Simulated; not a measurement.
Computed results, one entry a study.

**HfO2 (P2_1/c): spin-orbit coupling beyond the local functionals**

The structure is monoclinic, space group P2_1/c (No. 14). The conventional cell has a = 5.118 Å, b = 5.186 Å, c = 5.284 Å, α = 90.00°, β = 99.35°, γ = 90.00°. Hf has 7 O at 2.03 to 2.25 Å nearest. Nearest to O lie 4 Hf at 2.14 to 2.25 Å. O has 3 Hf at 2.03 to 2.12 Å nearest. Farther neighbours and most contacts between anions are not listed.

| Item | Value |
| --- | --- |
| method | DFT, HSE06 with spin-orbit coupling, plane waves, PAW (and 1 further level or step) |
| program | unnamed code |
| settings of one run | cutoff 420 eV, 2×2×2 k-mesh, default PAW, PAW set soft 2 |
| cost | 2 runs, 2.2 min in all on 1 × NVIDIA H100 80GB HBM3 (shared by 6 runs) with 3 threads of AMD EPYC 7R13 (Zen 3), shared host (the runs of this entry) |
| notes | The cell and positions come from the Crystallography Open Database and are kept as given unless a step says otherwise. |
| HSE06 | 5.76 eV |
| HSE06+SOC | 5.76 eV |

Spin-orbit coupling changes the gap by +0.001 eV and the least direct gap by +0.001 eV.

[Runs of the session that timed out or met a known fault of the program may be left out.]

[Cells called generated may have been cut or substituted from an entry of the Crystallography Open Database or the Materials Project.]

[Hosts, paths, dates, database ids (printed as entryN), source tags and the programs' standing remarks are cut or masked in the printed files.]
